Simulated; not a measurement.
## Screening in AlBO3 (R-3c)

Aim: the electronic dielectric constant of AlBO3 (R-3c) by perturbation theory and the RPA step of G0W0.

Method: linear response on PBE, plane waves, PAW.

### 1. The structure

Symmetry: R-3c, No. 167, trigonal system. Conventional cell: a = 4.464 Å, b = 4.464 Å, c = 13.745 Å, α = 90.00°, β = 90.00°, γ = 120.00°. Nearest to Al lie 6 O at 1.92 Å. Nearest to B lie 3 O at 1.38 Å. Nearest to O lie 1 B at 1.38 Å and 2 Al at 1.92 Å. Farther neighbours and most contacts between anions are not listed.

The cell and positions come from the Crystallography Open Database and are kept as given unless a step says otherwise. The default PAW set here is soft_2. Its files were made with PBE.

### 2. Response to a homogeneous field

The response to a uniform field gives ε∞, a yardstick for the screening that GW builds on its mesh.

This step: dielectric response by perturbation theory, PBE, plane waves, PAW.

Input file input.yaml:

```yaml
crystal:
  lattice:
    - [2.2319, 1.2885880658, 4.5816666667]
    - [-2.2319, 1.2885880658, 4.5816666667]
    - [0.0, -2.5771761316, 4.5816666667]
  atoms:
    - { symbol: Al, position: [0.0, 0.0, 0.0] }
    - { symbol: Al, position: [0.5, 0.5, 0.5] }
    - { symbol: B, position: [0.25, 0.25, 0.25] }
    - { symbol: B, position: [0.75, 0.75, 0.75] }
    - { symbol: O, position: [0.94098, 0.55902, 0.25] }
    - { symbol: O, position: [0.25, 0.94098, 0.55902] }
    - { symbol: O, position: [0.55902, 0.25, 0.94098] }
    - { symbol: O, position: [0.05902, 0.44098, 0.75] }
    - { symbol: O, position: [0.75, 0.05902, 0.44098] }
    - { symbol: O, position: [0.44098, 0.75, 0.05902] }
kpoints:
  mp_grid: { grid: [6, 6, 6] }
hamiltonian:
  xc: pbe
scf:
  occupations: { method: fixed }
dielectric: {}
```

Run with:

```sh
dft run input.yaml --threads 3 --pin off --max-ram 64512MiB --backend cuda --events-out ev --progress --plain --runs-dir out --devices 1 --max-vram 24GiB  # rebuilt from the run's record
```

Numbers of over 12 decimals in the logs are rounded to 6 here.

Log:

```text
GPUs: using 1 of 1 available (devices: 1).
Engine: dft, x86_64-unknown-linux-gnu
Pseudopotentials: kind: paw
Pseudopotential: Al, paw, valence charge 3, recommended cutoff 420 eV (normal), Al.paw
Pseudopotential: B, paw, valence charge 3, recommended cutoff 420 eV (normal), B.paw
Pseudopotential: O, paw, valence charge 6, recommended cutoff 420 eV (normal), O.paw
Functional definition: PBE
  parameter kappa = 0.804
  parameter beta = 0.066725
  exchange = pbe_x(kappa = kappa, mu = beta*pi^2/3)
  correlation = pbe_c(beta = beta)
device memory: the entry about to start is reckoned to put 3.2 GiB on a device that reports 69.7 GiB free (of which the cap on the GPU budget leaves the run 24.0 GiB)
GPU FFT provider: cuFFT
GPU libraries: cuBLAS 13.8.1, cuFFT 12.4.0, cuSOLVER 12.3.2
Crystal: 10 atoms, lattice volume = 79.061 Å³
Basis set: ecut = 420 eV, 1539 PW (Γ), exchange–correlation on 72×72×72 points (8 copies of the dense FFT grid, shifted against one another)
Bands: 34, of which v1, the nominal top of the filled ones, is band 24 counted from 1 (23 counted from 0)
Symmetry: 12 space group operations
k-points: 68 of 216 (irreducible under 2 space group operations, time reversal used)
Non-local potential: Al, projectors of the file, l = 0: 2, l = 1: 2, l = 2: 1
Non-local potential: B, projectors of the file, l = 0: 2, l = 1: 2, l = 2: 1
Non-local potential: O, projectors of the file, l = 0: 2, l = 1: 2, l = 2: 1
PAW form: soft (Blöchl's): semilocal exchange-correlation on the pseudo side does not see the compensation charge
PAW one-centre angular grid: Al, 110 points (default); XC on 64 Gauss nodes
PAW one-centre angular grid: B, 110 points (default); XC on 64 Gauss nodes
PAW one-centre angular grid: O, 110 points (default); XC on 64 Gauss nodes
Initial density: superposition of atomic densities (neutral atoms: chi_scale 0, normalization atom), corrected by the library's trained network
Initial wavefunctions: pseudopotential atomic-orbital guess
GPU buffer pool allocated for 46656 grid points (all kernels)
GPU transforms: local potential and band sums: pruned to the plane-wave sphere, on 36×36×36
Functional: x = pbe(κ = 0.804, μ = 0.219515), c = pbe(β = 0.066725)
SCF iter   1: F=—  HF=-4803.394610 eV  |F-HF|=—  |Δ(HF+E_count)|=         —  Δρ=1.57e-3  dr2=7.04e-4  ethr=1.77e-3  ⟨swp⟩=5.0  Hψ=8809  notcnv=0  defer=536
preconditioner: auto → Resta (q_TF=auto, 2.511 Å⁻¹)  ε∞=3.6  [insulator: Δε(μ)=5.973 eV  Ē_g=18.006 eV  n_scr=20 (ndim 8)  ℏωp=28.9 eV  f_vac=0.000  ε∞_Penn≈3.6]
SCF iter   2: F=—  HF=-4803.397375 eV  |F-HF|=—  |Δ(HF+E_count)|=   2.77e-3  Δρ=8.62e-4  dr2=2.18e-4  ethr=1.47e-6  ⟨swp⟩=2.1  Hψ=4628  notcnv=0  defer=544
SCF iter   3: F=—  HF=-4803.398018 eV  |F-HF|=—  |Δ(HF+E_count)|=   6.43e-4  Δρ=2.87e-4  dr2=4.29e-5  ethr=4.54e-7  ⟨swp⟩=2.0  Hψ=3356  notcnv=0  defer=544
SCF iter   4: F=—  HF=-4803.397976 eV  |F-HF|=—  |Δ(HF+E_count)|=   4.19e-5  Δρ=7.42e-5  dr2=2.11e-6  ethr=8.94e-8  ⟨swp⟩=2.0  Hψ=3279  notcnv=0  defer=493
SCF iter   5: F=—  HF=-4803.398149 eV  |F-HF|=—  |Δ(HF+E_count)|=   1.73e-4  Δρ=2.01e-5  dr2=1.94e-7  ethr=4.39e-9  ⟨swp⟩=2.1  Hψ=3663  notcnv=0  defer=391
SCF iter   6: F=—  HF=-4803.398149 eV  |F-HF|=—  |Δ(HF+E_count)|=   2.03e-7  Δρ=3.44e-6  dr2=4.14e-9  ethr=4.05e-10  ⟨swp⟩=2.1  Hψ=3136  notcnv=0  defer=390
SCF iter   7: F=—  HF=-4803.398149 eV  |F-HF|=—  |Δ(HF+E_count)|=   3.93e-9  Δρ=7.29e-7  dr2=1.82e-10  ethr=8.62e-12  ⟨swp⟩=2.0  Hψ=3625  notcnv=0  defer=390
SCF iter   8: F=-4803.398149 eV  HF=-4803.398149 eV  |F-HF|=9.09e-13  |Δ(HF+E_count)|=  3.09e-11  Δρ=1.11e-7  dr2=4.47e-12  ethr=1.00e-12  ⟨swp⟩=11.5  Hψ=11151  notcnv=0
SCF 1 converged in 8 iterations: F = -4803.398149 eV  dr2 = 4.47e-12
  greatest PAW one-centre occupation: 0.862 electrons in one spin orbital (limit 2), on the O atom at site 9 (counted from 0), in its partial waves of l = 0
the response reads at least the filled bands of the reference SCF and the lowest empty band at each k-point, and that SCF's band table does not vouch for those bands. The notice of the band table in this run's record says why
device memory: the entry about to start is reckoned to put 0.5 GiB on a device that reports 65.8 GiB free (of which the cap on the GPU budget leaves the run 23.9 GiB)
NSCF: frozen V_eff on 1 k-points
device memory: the entry about to start is reckoned to put 0.5 GiB on a device that reports 65.7 GiB free (of which the cap on the GPU budget leaves the run 23.9 GiB)
NSCF: frozen V_eff on 1 k-points
device memory: the entry about to start is reckoned to put 0.5 GiB on a device that reports 65.7 GiB free (of which the cap on the GPU budget leaves the run 23.9 GiB)
NSCF: frozen V_eff on 1 k-points
device memory: the entry about to start is reckoned to put 0.5 GiB on a device that reports 65.7 GiB free (of which the cap on the GPU budget leaves the run 23.9 GiB)
NSCF: frozen V_eff on 1 k-points
device memory: the entry about to start is reckoned to put 0.5 GiB on a device that reports 65.4 GiB free (of which the cap on the GPU budget leaves the run 23.9 GiB)
NSCF: frozen V_eff on 1 k-points
device memory: the entry about to start is reckoned to put 0.1 GiB (of the 0.1 GiB reckoned in all, the device holds 0.1 GiB already) on a device that reports 65.4 GiB free (of which the cap on the GPU budget leaves the run 23.9 GiB)
device memory: the entry about to start is reckoned to put 1.6 GiB (of the 1.7 GiB reckoned in all, the device holds 0.1 GiB already) on a device that reports 65.4 GiB free (of which the cap on the GPU budget leaves the run 23.9 GiB)
DFPT response loops at Γ: preconditioner auto → none (the input reference at scf.mixing.eps_inf says where Resta's filter doesn't serve); β = 0.50; Broyden in place of MSR1
SCF converged after 8 iterations
Free energy (F): -4803.398149 eV
Harris-Foulkes:  -4803.398149 eV  (|F-HF|=9.09e-13)
Internal energy: -4803.398149 eV  (E = F + TS)
E sigma→0 (E₀):  -4803.398149 eV
Fermi energy:    7.348382 eV
--- Per-component energies (eV) ---
  E_band       = 2.702658
  E_kinetic    = 1223.777839
  E_local      = -2072.884503  (includes V_loc(G=0)·N_el)
  E_nonlocal   = 330.732600
  E_hartree    = 730.256212
  E_xc         = -591.565745
  E_vxc        = -706.280468  (∫ρ·V_xc dr)
  E_paw        = -2045.613119  (= ΣΔE_a)
  E_vpaw       = -233.170637  (= ΣTr[D̂ρ^β])
  E_aug_tail   = 0.015370  (compensation charges beyond the density's cutoff)
  E_ewald      = -2378.116803
  E_smearing   = -0.000000  (= −TS)
  E_closure    = 0.000000  (closes the sum)
  Σ components = -4803.398149   (vs F -4803.398149, Δ=0.00e0)
--- Band table (eV; the first three rows and the last of 68) ---
  k-point 0: bands = [... 20 lower, 6.2581, 6.4878, 7.3484, 7.3484, 13.5255, 13.8639, 15.9306, 18.4098, ... 6 higher]
  k-point 1: bands = [... 20 lower, 6.1649, 6.5966, 6.9636, 7.2833, 13.6212, 14.4362, 15.5387, 18.2199, ... 6 higher]
  k-point 2: bands = [... 20 lower, 5.9417, 6.3544, 6.8733, 7.1573, 13.9209, 14.8285, 15.6133, 17.7322, ... 6 higher]
  k-point 67: bands = [... 20 lower, 6.7007, 6.7007, 6.7007, 6.7007, 13.8603, 13.8603, 16.5906, 16.5906, ... 6 higher]
--- Dielectric response (ions clamped): 2 representative field directions + reference, on 68 of 216 k-points (Σ response iterations 15) ---
  k mesh reduced under 2 symmetry operations, with k and −k counted as one. Each operation leaves every solved perturbation unchanged. A smaller set is not considered because the run solves the response to a homogeneous field
  ε∞ (high-frequency dielectric tensor):
        3.308072     0.000000     0.000000
        0.000000     3.308072     0.000000
        0.000000     0.000000     3.019331
  Born effective charges Z* (e; rows j = field, columns β = displacement):
    site 0:
         3.21987   -0.23828    0.00000
         0.23828    3.21987    0.00000
         0.00000    0.00000    3.10346
    site 1:
         3.21987    0.23828    0.00000
        -0.23828    3.21987   -0.00000
         0.00000    0.00000    3.10346
    site 2:
         2.74036   -0.00000    0.00000
        -0.00000    2.74036    0.00000
         0.00000    0.00000    1.29311
    site 3:
         2.74036   -0.00000    0.00000
        -0.00000    2.74036    0.00000
         0.00000    0.00000    1.29311
    site 4:
        -2.36344   -0.00000   -0.00000
        -0.00000   -1.61005   -0.29434
        -0.00000   -0.23347   -1.46552
    site 5:
        -1.79839    0.32623    0.25490
         0.32623   -2.17509    0.14717
         0.20219    0.11673   -1.46552
    site 6:
        -1.79839   -0.32623   -0.25490
        -0.32623   -2.17509    0.14717
        -0.20219    0.11673   -1.46552
    site 7:
        -2.36344   -0.00000   -0.00000
        -0.00000   -1.61005   -0.29434
        -0.00000   -0.23347   -1.46552
    site 8:
        -1.79839    0.32623    0.25490
         0.32623   -2.17509    0.14717
         0.20219    0.11673   -1.46552
    site 9:
        -1.79839   -0.32623   -0.25490
        -0.32623   -2.17509    0.14717
        -0.20219    0.11673   -1.46552
  Z* charge neutrality: 1.223e-4 e pre-enforcement
  k-mesh period / interband length: 26.8 Å / 1.09 Å = 24.51 at k = (0.0000, 0.0000, 0.0000), direct gap 6.177 eV — 14 or more, which is no proof of convergence
```

Elapsed: 25 s, on 1 × NVIDIA H100 80GB HBM3 (shared by 3 runs) with 3 threads of AMD EPYC 7R13 (Zen 3), shared host; peak memory 1.5 GiB; 50 s of CPU time.

One over ε∞ averages 0.31, somewhat over the quarter of exact exchange in PBE0.

High-frequency dielectric tensor:

```
3.31 0.00 0.00
0.00 3.31 0.00
0.00 0.00 3.02
```

Born effective charge (e), principal values of the symmetric part by kind of site:

| atom | atoms with these values | low | middle | high | mean |
| --- | --- | --- | --- | --- | --- |
| Al1 | 2 | 3.10 | 3.22 | 3.22 | 3.18 |
| B3 | 2 | 1.29 | 2.74 | 2.74 | 2.26 |
| O5 | 6 | -2.36 | -1.81 | -1.26 | -1.81 |

In full for B3:

```
2.74 0.00 0.00
0.00 2.74 0.00
0.00 0.00 1.29
```

### 3. RPA screening from the G0W0 run

G0W0 replaces the xc potential by the self-energy, built once from these orbitals. Only a window of levels is corrected, while the sums run over the empty bands that the input names.

This step: G0W0 on PBE, plane waves, PAW.

Changes to input.yaml since step 2:

```diff
@@ -17,3 +17,3 @@
 kpoints:
-  mp_grid: { grid: [6, 6, 6] }
+  mp_grid: { grid: [4, 4, 4] }
 hamiltonian:
@@ -22,2 +22,7 @@
   occupations: { method: fixed }
-dielectric: {}
+gw:
+  n_empty_bands: 329
+  ecut_chi: 150.0
+  qp_bands: [v3, c3]
+  qp_kpoints: band_edges
+  screening: { model: contour_deformation }
```

Log:

```text
GPUs: using 1 of 1 available (devices: 1).
[...]
GPU FFT provider: cuFFT
GPU libraries: cuBLAS 13.8.1, cuFFT 12.4.0, cuSOLVER 12.3.2
Crystal: 10 atoms, lattice volume = 79.061 Å³
Basis set: ecut = 420 eV, 1539 PW (Γ)
Bands: 34, of which v1, the nominal top of the filled ones, is band 24 counted from 1 (23 counted from 0)
[... 1 set-up line as in the run before ...]
[...]
k-points: 13 of 64
[...]
1    23      6.7964   -26.6758     4.4723   -20.7439  0.7996     5.3193     5.3368  root
[...]
12    24      6.7007   -27.0697     4.4641   -21.1324  0.8032     5.2102     5.2274  root
    12    25     13.8603    -6.8965    -4.7071   -12.8896  0.8434    15.1563    15.1464  root
    12    26     13.8603    -6.8965    -4.7071   -12.8896  0.8434    15.1563    15.1464  root
    12    27     16.5906   -11.5085    -4.6105   -17.7297  0.8310    18.2186    18.2013  root
[key lines of the parts left out:]
SCF converged after 6 iterations
Free energy (F): -4803.397511 eV
Fermi energy:    7.348381 eV
```

Elapsed: 15 s, on 1 × NVIDIA H100 80GB HBM3 (shared by 3 runs) with 3 threads; peak memory 1.5 GiB; 20 s of CPU time.

Numbers from this step:

```
bands summed                                 : 353
RPA ε∞ on this mesh (eigenvalues)            : 2.871, 3.155, 3.155
plane waves in the screening matrix          : 333
G0W0 gap on the mesh                         : 8.560 eV
k of the valence top                         : 0, 0, 0
k of the conduction bottom                   : 0.25, 0.25, 0.25
starting gap on the mesh                     : 5.941 eV
least direct G0W0 gap on the computed points : 8.782 eV
```

The gap on the mesh goes from 5.94 eV to 8.56 eV, a correction of +2.62 eV. Between the two edge states, bare exchange in place of the xc potential would open the gap by 11.64 eV, and correlation takes back 9.02 eV.

Mean over the mesh in bins of 0.25 1/Å. Table of static inverse dielectric function, diagonal by length of q+G:

length of q+G (Å⁻¹), static inverse dielectric function, diagonal and a bar from the least value:
```
     0.34      0.364 
     0.50      0.355 
     0.77      0.390 ##
     1.02      0.434 ####
     1.50      0.521 ########
     1.78      0.573 ###########
     2.01      0.615 #############
     2.24      0.656 ###############
     2.50      0.698 #################
     2.74      0.735 ###################
     2.99      0.769 ####################
     3.50      0.826 #######################
     3.74      0.847 ########################
     3.99      0.866 #########################
     4.26      0.884 ##########################
     4.51      0.899 ###########################
     4.76      0.913 ###########################
     5.01      0.925 ############################
     5.50      0.946 #############################
     5.75      0.955 #############################
     6.01      0.963 ##############################
     6.20      0.968 ##############################
```

### 4. The values together

Times are wall times on 1 × NVIDIA H100 80GB HBM3 (shared by 3 runs) with 3 threads of AMD EPYC 7R13 (Zen 3), shared host, good to a factor of about two.

| method | mesh | ε∞, low | middle | high | mean | time |
| --- | --- | --- | --- | --- | --- | --- |
| perturbation theory (local fields and xc kernel) | 6×6×6 | 3.02 | 3.31 | 3.31 | 3.21 | 25 s |
| RPA with local fields, on the GW mesh | 4×4×4 | 2.87 | 3.16 | 3.16 | 3.06 | 15 s |

### 5. Summary of results

```
perturbation theory (local fields and xc kernel) : 3.02, 3.31, 3.31
RPA with local fields, on the GW mesh            : 2.87, 3.16, 3.16
```

**Reading.** Mean Born effective charge: Al1 3.18, B3 2.26, O5 -1.81 e. The RPA values on the 4×4×4 mesh average 0.95 times those of perturbation theory (means 3.06 and 3.21). Without the xc kernel RPA should lie a little lower, as the mean does. PBE usually puts the gap too low, which tends to raise ε∞. Ions are clamped, so the lattice part of the static constant is not in these numbers.

[Paths, hosts, dates, memory and timing lines, banners, echoed tables and standing remarks are left out of the program output.]

[Logs are printed without paths, hosts, clocks, repeated set-up lines and the standing remarks that a program may print on its own settings, such as how far it seeks lower states.]

[Runs of the session that timed out or met a known fault of the program may be left out.]

[Cells called generated may have been cut or substituted from an entry of the Crystallography Open Database or the Materials Project.]

[Hosts, paths, dates, database ids (printed as entryN), source tags and the programs' standing remarks are cut or masked in the printed files.]
